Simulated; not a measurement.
**Preparing Ca3Al2N4 (C2/c) as a host crystal**

Before any defect goes in: Ca3Al2N4 (C2/c) at rest, and how it screens a charge.

Main program and level: unnamed code; plane-wave PAW DFT, PBEsol; relaxation of the host's cell and atoms; PAW set soft_1, in the first sound run; inputs show where later runs differ.

### Step 1. The starting structure

The structure is monoclinic, space group C2/c (No. 15). The conventional cell has a = 10.587 Å, b = 8.237 Å, c = 5.496 Å, α = 90.00°, β = 92.13°, γ = 90.00°. Nearest to Ca lie 6 N at 2.44 to 2.91 Å and 1 Al at 2.84 Å and 1 Ca at 2.93 Å. Nearest to Ca lie 6 N at 2.45 to 2.57 Å. Nearest to Al lie 4 N at 1.89 to 1.96 Å. Nearest to N lie 2 Al at 1.92 to 1.96 Å and 5 Ca at 2.56 to 2.91 Å. N has 2 Al at 1.89 to 1.90 Å and 4 Ca at 2.44 to 2.52 Å nearest. Farther neighbours and most contacts between anions are not listed.

Structure file:

```xyz
18
Lattice="5.2935 -4.1183 0.0000 5.2935 4.1183 0.0000 -0.2044 0.0000 5.4926" Properties=species:S:1:pos:R:3 pbc="T T T"
Ca    3.9730    2.9847    2.4983
Ca    6.4095   -2.9847    2.9943
Ca    5.2424   -0.8356    1.3731
Ca    5.1401    0.8356    4.1194
Ca    3.8707   -2.9847    5.2446
Ca    6.5118    2.9847    0.2480
Al    3.1089    0.9791    0.4820
Al    7.2736   -0.9791    5.0106
Al    7.3758    0.9791    2.2643
Al    3.0067   -0.9791    3.2283
N     3.7943    2.6271    5.3830
N     3.3766   -0.6022    5.0407
N     6.4860    2.6271    2.8559
N     3.4788    0.6022    2.2944
N     3.8965   -2.6271    2.6367
N     6.9037   -0.6022    3.1982
N     6.5882   -2.6271    0.1096
N     7.0059    0.6022    0.4519
```

### Step 2. Host cell relaxation

Cell and atoms are relaxed together, until forces and stress fall under their thresholds.

File cell/input.yaml:

```yaml
crystal:
  lattice:
    - [5.293473, -4.1183131, 0.0]
    - [5.293473, 4.1183131, 0.0]
    - [-0.2044426, 0.0, 5.492595]
  atoms:
    - { symbol: Ca, position: [0.02168804, 0.74642056, 0.45485505] }
    - { symbol: Ca, position: [0.97831196, 0.25357944, 0.54514495] }
    - { symbol: Ca, position: [0.60144842, 0.39855158, 0.25] }
    - { symbol: Ca, position: [0.39855158, 0.60144842, 0.75] }
    - { symbol: Ca, position: [0.74642056, 0.02168804, 0.95485505] }
    - { symbol: Ca, position: [0.25357944, 0.97831196, 0.04514495] }
    - { symbol: Al, position: [0.17648586, 0.41422068, 0.08774908] }
    - { symbol: Al, position: [0.82351414, 0.58577932, 0.91225092] }
    - { symbol: Al, position: [0.58577932, 0.82351414, 0.41225092] }
    - { symbol: Al, position: [0.41422068, 0.17648586, 0.58774908] }
    - { symbol: "N", position: [0.0583633, 0.69627782, 0.98005368] }
    - { symbol: "N", position: [0.40978035, 0.26354645, 0.91773266] }
    - { symbol: "N", position: [0.30372218, 0.9416367, 0.51994632] }
    - { symbol: "N", position: [0.26354645, 0.40978035, 0.41773266] }
    - { symbol: "N", position: [0.69627782, 0.0583633, 0.48005368] }
    - { symbol: "N", position: [0.73645355, 0.59021965, 0.58226734] }
    - { symbol: "N", position: [0.9416367, 0.30372218, 0.01994632] }
    - { symbol: "N", position: [0.59021965, 0.73645355, 0.08226734] }
basis:
  ecutwfc: 420
  xc_grid: 2
hamiltonian:
  xc: pbesol
  pseudopotentials: { kind: paw, paw: { folder: soft_1 }, xc_functional: pbe }
kpoints:
  mp_grid: { grid: [5, 5, 5] }
scf:
  occupations: { method: fixed }
  max_iter: 100
relax:
  f_tol: 0.005
  max_steps: 60
  cell: {}
output:
  forces: true
  stress: true
checkpoint:
  write: "../cell.run"
  compress: false
  write_wavefunctions: false
  write_every: 100000
```

On the command line:

```sh
> dft run input.yaml --threads 4 --pin off --max-ram 7536MiB --backend cpu --events-out ev --progress --plain --runs-dir out
```

Numbers of over 12 decimals in the logs are rounded to 6 here.

The program printed:

```text
[... repeated set-up lines and file paths are left out, and long positions are rounded to six places ...]
Engine: dft, aarch64-unknown-linux-gnu
Pseudopotentials: kind: paw
Pseudopotential: Ca, paw, valence charge 10, recommended cutoff 420 eV (normal), soft_1/Ca.paw
Pseudopotential: Al, paw, valence charge 3, recommended cutoff 420 eV (normal), soft_1/Al.paw
Pseudopotential: N, paw, valence charge 5, recommended cutoff 420 eV (normal), soft_1/N.paw
Functional definition: PBEsol
  exchange = pbesol_x
  correlation = pbesol_c
Crystal: 18 atoms, lattice volume = 239.479 Å³
Basis set: ecut = 420 eV, 4679 PW (Γ), exchange–correlation on 90×90×80 points (8 copies of the dense FFT grid, shifted against one another)
Bands: 74, of which v1, the nominal top of the filled ones, is band 56 counted from 1 (55 counted from 0)
Symmetry: 4 space group operations
Space group: C2/c (ITA 15), of the structure as read, at distance tolerance 6.2e-5 Å
k-points: 39 of 125
Non-local potential: Ca, projectors of the file, l = 0: 3, l = 1: 2, l = 2: 2
Non-local potential: Al, projectors of the file, l = 0: 2, l = 1: 2, l = 2: 1
Non-local potential: N, projectors of the file, l = 0: 2, l = 1: 2, l = 2: 1
PAW form: soft (Blöchl's): semilocal exchange-correlation on the pseudo side does not see the compensation charge
PAW frozen core: Ca, regenerated for the run's functional, and the local potential with it (the file was generated under x = pbe(κ = 0.804, μ = 0.219515), c = pbe(β = 0.066725))
PAW frozen core: Al, regenerated for the run's functional, and the local potential with it (the file was generated under x = pbe(κ = 0.804, μ = 0.219515), c = pbe(β = 0.066725))
PAW frozen core: N, regenerated for the run's functional, and the local potential with it (the file was generated under x = pbe(κ = 0.804, μ = 0.219515), c = pbe(β = 0.066725))
PAW one-centre angular grid: Ca, 110 points (default); XC on 64 Gauss nodes
PAW one-centre angular grid: Al, 110 points (default); XC on 64 Gauss nodes
PAW one-centre angular grid: N, 110 points (default); XC on 64 Gauss nodes
Initial density: superposition of atomic densities (chi_scale 0.1, normalization cell, long waves kept (reshape's long-wave potential 0.11 eV rms))
Initial wavefunctions: pseudopotential atomic-orbital guess
Functional: x = pbesol(κ = 0.804, μ = 0.123457), c = pbesol(β = 0.046)
SCF iter   1: F=—  HF=-15914.588035 eV  |F-HF|=—  |Δ(HF+E_count)|=         —  Δρ=5.70e-2  dr2=1.21e1  ethr=3.10e-3  ⟨swp⟩=5.4  Hψ=9329  notcnv=0  defer=587
preconditioner: auto → Resta (q_TF=auto, 2.404 Å⁻¹)  ε∞=3.5  [insulator: Δε(μ)=2.436 eV  Ē_g=15.223 eV  n_scr=58 (ndim 8)  ℏωp=24.0 eV  f_vac=0.000  ε∞_Penn≈3.5]
SCF iter   2: F=—  HF=-15911.113295 eV  |F-HF|=—  |Δ(HF+E_count)|=    3.47e0  Δρ=3.03e-2  dr2=2.62e0  ethr=3.10e-3  ⟨swp⟩=3.0  Hψ=5498  notcnv=0  defer=595
SCF iter   3: F=—  HF=-15910.411729 eV  |F-HF|=—  |Δ(HF+E_count)|=   7.02e-1  Δρ=1.28e-2  dr2=4.69e-1  ethr=2.33e-3  ⟨swp⟩=4.0  Hψ=4941  notcnv=0  defer=320
automatic band count: iteration 3 solves 67 bands in place of 74: the levels show a gap, and the empty bands left out lie too high to hold charge; the band table lists the bands solved (type scf.n_extra_bands for more)
SCF iter   4: F=—  HF=-15910.335399 eV  |F-HF|=—  |Δ(HF+E_count)|=   7.63e-2  Δρ=4.91e-3  dr2=5.24e-2  ethr=4.19e-4  ⟨swp⟩=2.0  Hψ=4174  notcnv=0  defer=348
SCF iter   5: F=—  HF=-15910.332194 eV  |F-HF|=—  |Δ(HF+E_count)|=   3.20e-3  Δρ=1.32e-3  dr2=3.82e-3  ethr=4.68e-5  ⟨swp⟩=2.0  Hψ=3611  notcnv=0  defer=351
SCF iter   6: F=—  HF=-15910.332444 eV  |F-HF|=—  |Δ(HF+E_count)|=   2.49e-4  Δρ=5.31e-4  dr2=8.06e-4  ethr=3.41e-6  ⟨swp⟩=2.0  Hψ=3736  notcnv=0  defer=351
SCF iter   7: F=—  HF=-15910.332548 eV  |F-HF|=—  |Δ(HF+E_count)|=   1.04e-4  Δρ=1.25e-4  dr2=3.92e-5  ethr=7.20e-7  ⟨swp⟩=2.0  Hψ=3458  notcnv=0  defer=309
SCF iter   8: F=—  HF=-15910.332366 eV  |F-HF|=—  |Δ(HF+E_count)|=   1.82e-4  Δρ=2.83e-5  dr2=1.93e-6  ethr=3.50e-8  ⟨swp⟩=2.5  Hψ=4679  notcnv=0  defer=241
SCF iter   9: F=-15910.332367 eV  HF=-15910.332367 eV  |F-HF|=7.14e-9  |Δ(HF+E_count)|=   9.66e-7  Δρ=4.95e-6  dr2=5.44e-8  ethr=8.93e-11  ⟨swp⟩=3.0  Hψ=10321  notcnv=0
SCF 1 converged in 9 iterations: F = -15910.332367 eV  dr2 = 5.44e-8
  greatest PAW one-centre occupation: 0.995 electrons in one spin orbital (limit 2), on the Ca atom at site 3 (counted from 0), in its partial waves of l = 0
relax step   1: F+E_penalty+E_count = -15910.33236656 eV  Δ(F+E_penalty+E_count) = +0.000e0 eV  max|allowed force component| = 2.419e-1 eV/Å  Δτ_max = 0.0000 Å  P = -1.351 GPa  Ω = 239.479 Å³  (9 SCF iters, dr2 threshold 1.00e-7 eV, accepted)
[... the SCF cycles and remarks between the steps are left out from here to the last step ...]
relax step   2: F+E_penalty+E_count = -15910.35532155 eV  Δ(F+E_penalty+E_count) = -2.295e-2 eV  max|allowed force component| = 1.940e-1 eV/Å  Δτ_max = 0.0296 Å  P = +1.312 GPa  Ω = 233.394 Å³  energy of the carried Pulay correction = +7.279e-3 eV  (7 SCF iters, dr2 threshold 1.80e-6 eV, accepted)
relax step   3: F+E_penalty+E_count = -15910.37585838 eV  Δ(F+E_penalty+E_count) = -2.054e-2 eV  max|allowed force component| = 3.780e-2 eV/Å  Δτ_max = 0.0172 Å  P = +0.221 GPa  Ω = 235.635 Å³  energy of the carried Pulay correction = +4.577e-3 eV  (6 SCF iters, dr2 threshold 1.80e-6 eV, accepted)
relax step   4: F+E_penalty+E_count = -15910.37659221 eV  Δ(F+E_penalty+E_count) = -7.338e-4 eV  max|allowed force component| = 2.815e-2 eV/Å  Δτ_max = 0.0042 Å  P = +0.126 GPa  Ω = 235.724 Å³  energy of the carried Pulay correction = +4.470e-3 eV  (6 SCF iters, dr2 threshold 1.60e-7 eV, accepted)
relax step   5: F+E_penalty+E_count = -15910.37686206 eV  Δ(F+E_penalty+E_count) = -2.698e-4 eV  max|allowed force component| = 1.061e-2 eV/Å  Δτ_max = 0.0046 Å  P = -0.059 GPa  Ω = 235.943 Å³  energy of the carried Pulay correction = +4.207e-3 eV  (6 SCF iters, dr2 threshold 4.95e-8 eV, accepted)
relax step   6: F+E_penalty+E_count = -15910.37701996 eV  Δ(F+E_penalty+E_count) = -1.579e-4 eV  max|allowed force component| = 1.917e-3 eV/Å  Δτ_max = 0.0007 Å  P = +0.007 GPa  Ω = 235.850 Å³  energy of the carried Pulay correction = +4.319e-3 eV  (5 SCF iters, dr2 threshold 2.44e-8 eV, accepted)
Initial wavefunctions: pseudopotential atomic-orbital guess (no wavefunctions were taken with the density)
iter 1 solved again at ethr=4.85e-7 eV; its pass at ethr=3.10e-3 eV (dr2=5.43e-4 eV) is discarded
SCF iter   1: F=—  HF=-15910.373478 eV  |F-HF|=—  |Δ(HF+E_count)|=         —  Δρ=5.14e-5  dr2=8.60e-7  ethr=4.85e-7  ⟨swp⟩=3.0  Hψ=15862  notcnv=0  defer=624
eigensolver tolerance schedule: the retry pair's looser diagonalisation over-reported the residual by 630.78 of it (diagonalisation noise at 0.11 of the residual, at the tolerance the schedule requests for it); [...]
SCF iter   2: F=—  HF=-15910.373238 eV  |F-HF|=—  |Δ(HF+E_count)|=   2.39e-4  Δρ=2.57e-5  dr2=2.30e-7  ethr=7.68e-10  ⟨swp⟩=2.0  Hψ=4460  notcnv=0  defer=596
SCF iter   3: F=—  HF=-15910.373239 eV  |F-HF|=—  |Δ(HF+E_count)|=   4.94e-7  Δρ=8.13e-6  dr2=2.84e-8  ethr=2.05e-10  ⟨swp⟩=2.0  Hψ=3570  notcnv=0  defer=596
SCF iter   4: F=—  HF=-15910.373239 eV  |F-HF|=—  |Δ(HF+E_count)|=   4.66e-8  Δρ=5.32e-7  dr2=2.34e-10  ethr=2.54e-11  ⟨swp⟩=2.0  Hψ=3649  notcnv=0  defer=596
SCF iter   5: F=-15910.373239 eV  HF=-15910.373239 eV  |F-HF|=2.55e-11  |Δ(HF+E_count)|=  1.91e-10  Δρ=1.70e-7  dr2=5.73e-11  ethr=1.00e-12  ⟨swp⟩=4.0  Hψ=8011  notcnv=0
SCF 7 converged in 5 iterations: F = -15910.373239 eV  dr2 = 5.73e-11
relax step   7: F+E_penalty+E_count = -15910.37323889 eV  Δ(F+E_penalty+E_count) = +3.781e-3 eV  max|allowed force component| = 1.855e-3 eV/Å  Δτ_max = 0.0000 Å  P = -0.027 GPa  Ω = 235.850 Å³  stress off target by 4.44e-2 GPa  SCF on the basis re-selected at this cell (its energy is not comparable with the rows above)  (5 SCF iters)
basis re-selected at this cell: Δ(F+E_penalty+E_count) = +3.781e-3 eV, ΔP = -0.034 GPa vs the last step (what re-selecting the basis moved, of the pressure what is left beyond the Pulay correction that the steps carried, after the strain that the cell walked [...]
SCF converged after 5 iterations
Free energy (F): -15910.373239 eV
Harris-Foulkes:  -15910.373239 eV  (|F-HF|=2.55e-11)
Internal energy: -15910.373239 eV  (E = F + TS)
E sigma→0 (E₀):  -15910.373239 eV
Fermi energy:    8.506883 eV
--- Per-component energies (eV) ---
  E_band       = -523.962390
  E_kinetic    = 2665.770890
  E_local      = -5235.052386  (includes V_loc(G=0)·N_el)
  E_nonlocal   = 867.631817
  E_hartree    = 1735.293455
  E_xc         = -1395.193732
  E_vxc        = -1684.748188  (∫ρ·V_xc dr)
  E_paw        = -7873.360886  (= ΣΔE_a)
  E_vpaw       = -608.158091  (= ΣTr[D̂ρ^β])
  E_aug_tail   = 0.006708  (compensation charges beyond the density's cutoff)
  E_ewald      = -6676.483218
  E_core_change = 1.014114  (= ΣΔE_core)
  E_smearing   = -0.000000  (= −TS)
  E_closure    = 0.000000  (closes the sum)
  Σ components = -15910.373239   (vs F -15910.373239, Δ=0.00e0)
--- Forces (eV/Å), atoms counted from 1 ---
  atom   1  Ca     0.00001617     0.00146253     0.00025569
  atom   2  Ca    -0.00001617    -0.00146253    -0.00025569
  atom   3  Ca     0.00000000    -0.00032893     0.00000000
  atom   4  Ca     0.00000000     0.00032893     0.00000000
  atom   5  Ca     0.00001617    -0.00146253     0.00025569
  atom   6  Ca    -0.00001617     0.00146253    -0.00025569
  atom   7  Al    -0.00111850     0.00185500    -0.00120268
  atom   8  Al     0.00111850    -0.00185500     0.00120268
  atom   9  Al     0.00111850     0.00185500     0.00120268
  atom  10  Al    -0.00111850    -0.00185500    -0.00120268
  atom  11  N      0.00010567     0.00043150    -0.00015654
  atom  12  N      0.00009362    -0.00002752     0.00051442
  atom  13  N     -0.00010567     0.00043150     0.00015654
  atom  14  N      0.00009362     0.00002752     0.00051442
  atom  15  N      0.00010567    -0.00043150    -0.00015654
  atom  16  N     -0.00009362    -0.00002752    -0.00051442
  atom  17  N     -0.00010567    -0.00043150     0.00015654
  atom  18  N     -0.00009362     0.00002752    -0.00051442
  max |Σ_I F_I| component: 4.34e-19 eV/Å
--- Stress (GPa, compression-positive) ---
       -0.042726       0.000000       0.006349
        0.000000      -0.018985       0.000000
        0.006348       0.000000      -0.019837
  P = ⅓ Tr σ = -0.0272 GPa (-0.272 kbar)
--- Relaxed structure (6 steps of the walk, 6 accepted, 1 SCFs on fresh bases) ---
  F+E_penalty+E_count = -15910.37323889 eV   max|allowed force component| = 1.855e-3 eV/Å   (the final SCF, on the basis selected at the relaxed cell)
  cell:  # Å, volume = 235.8499 Å³
    - [5.250860, -4.103453, 0.00676893]
    - [5.250860, 4.103453, 0.00676893]
    - [-0.195773, 0.0, 5.472753]
  atoms:
    - { symbol: Ca, position: [0.021910, 0.747054, 0.453990] }
    - { symbol: Ca, position: [0.978090, 0.252946, 0.546010] }
    - { symbol: Ca, position: [0.601474, 0.398526, 0.250000] }
    - { symbol: Ca, position: [0.398526, 0.601474, 0.750000] }
    - { symbol: Ca, position: [0.747054, 0.021910, 0.953990] }
    - { symbol: Ca, position: [0.252946, 0.978090, 0.046010] }
    - { symbol: Al, position: [0.176739, 0.414694, 0.089394] }
    - { symbol: Al, position: [0.823261, 0.585306, 0.910606] }
    - { symbol: Al, position: [0.585306, 0.823261, 0.410606] }
    - { symbol: Al, position: [0.414694, 0.176739, 0.589394] }
    - { symbol: N, position: [0.058752, 0.698945, 0.980506] }
    - { symbol: N, position: [0.413060, 0.262856, 0.921492] }
    - { symbol: N, position: [0.301055, 0.941248, 0.519494] }
    - { symbol: N, position: [0.262856, 0.413060, 0.421492] }
    - { symbol: N, position: [0.698945, 0.058752, 0.480506] }
    - { symbol: N, position: [0.737144, 0.586940, 0.578508] }
    - { symbol: N, position: [0.941248, 0.301055, 0.019494] }
    - { symbol: N, position: [0.586940, 0.737144, 0.078508] }
```

Run time: 47 s. Hardware: 4 threads of Arm Neoverse V2, shared host; peak memory 0.99 GiB.

The steps of the relaxation:

| step | energy less that of the first step (eV) | largest force component (eV/Å) | pressure (GPa) | volume (Å³) |
| --- | --- | --- | --- | --- |
| 1 | 0.0000 | 0.2419 | -1.35 | 239.48 |
| 2 | -0.0230 | 0.1940 | 1.31 | 233.39 |
| 3 | -0.0435 | 0.0378 | 0.22 | 235.63 |
| 4 | -0.0442 | 0.0282 | 0.13 | 235.72 |
| 5 | -0.0445 | 0.0106 | -0.06 | 235.94 |
| 6 | -0.0447 | 0.0019 | 0.01 | 235.85 |
| 7* | -0.0409 | 0.0019 | -0.03 | 235.85 |

Relaxation steps marked * repeat the geometry before them on a plane-wave basis chosen anew for their cell, so energy and pressure can jump there.

The run keeps the 4 symmetry operations that it works with, so distortions that break them were not tested.

```csv
cell as run,before,after,change
a (Å),6.707,6.664,-0.6 %
b (Å),6.707,6.664,-0.6 %
c (Å),5.496,5.476,-0.4 %
α (°),91.68,91.56,-0.1 %
β (°),91.68,91.56,-0.1 %
γ (°),75.77,76.01,+0.3 %
volume (Å³/atom),13.30,13.10,-1.5 %
```

The atoms that moved most (Å, as changes of fractional coordinates times the final cell):

| atom | dx | dy | dz | length |
| --- | --- | --- | --- | --- |
| N12 | 0.013 | -0.016 | 0.021 | 0.029 |
| N18 | -0.013 | 0.016 | -0.021 | 0.029 |
| N16 | -0.013 | -0.016 | -0.021 | 0.029 |
| N14 | 0.013 | 0.016 | 0.021 | 0.029 |
| N17 | -0.016 | -0.009 | -0.002 | 0.019 |
| N13 | -0.016 | 0.009 | -0.002 | 0.019 |
| N11 | 0.016 | 0.009 | 0.002 | 0.019 |
| N15 | 0.016 | -0.009 | 0.002 | 0.019 |

Final coordinates:

```xyz
18
Lattice="5.2509 -4.1035 0.0068 5.2509 4.1035 0.0068 -0.1958 0.0000 5.4728" Properties=species:S:1:pos:R:3 pbc="T T T"
Ca    3.9488    2.9756    2.4898
Ca    6.3571   -2.9756    2.9965
Ca    5.2019   -0.8328    1.3750
Ca    5.1040    0.8328    4.1113
Ca    3.8510   -2.9756    5.2262
Ca    6.4550    2.9756    0.2601
Al    3.0880    0.9764    0.4932
Al    7.2179   -0.9764    4.9931
Al    7.3158    0.9764    2.2567
Al    2.9901   -0.9764    3.2296
N     3.7866    2.6270    5.3712
N     3.3687   -0.6164    5.0477
N     6.4215    2.6270    2.8515
N     3.4666    0.6164    2.3113
N     3.8845   -2.6270    2.6348
N     6.8393   -0.6164    3.1750
N     6.5193   -2.6270    0.1151
N     6.9372    0.6164    0.4386
```

Numbers from this step:

* pressure: -0.02718 GPa

The relaxation ends with a largest force component of 0.0019 eV/Å and a pressure of -0.03 GPa.

(Part 1 of 4 ends here.)

[Logs are printed without paths, hosts, clocks, repeated set-up lines and the standing remarks that a program may print on its own settings, such as how far it seeks lower states.]

[Hosts, paths, dates, database ids (printed as entryN), source tags and the programs' standing remarks are cut or masked in the printed files.]

[Runs of the host that timed out are not shown.]

[For some hosts the program warned that the k-mesh of the response run may be too coarse for force constants and the static dielectric constant; such warnings are not always shown.]
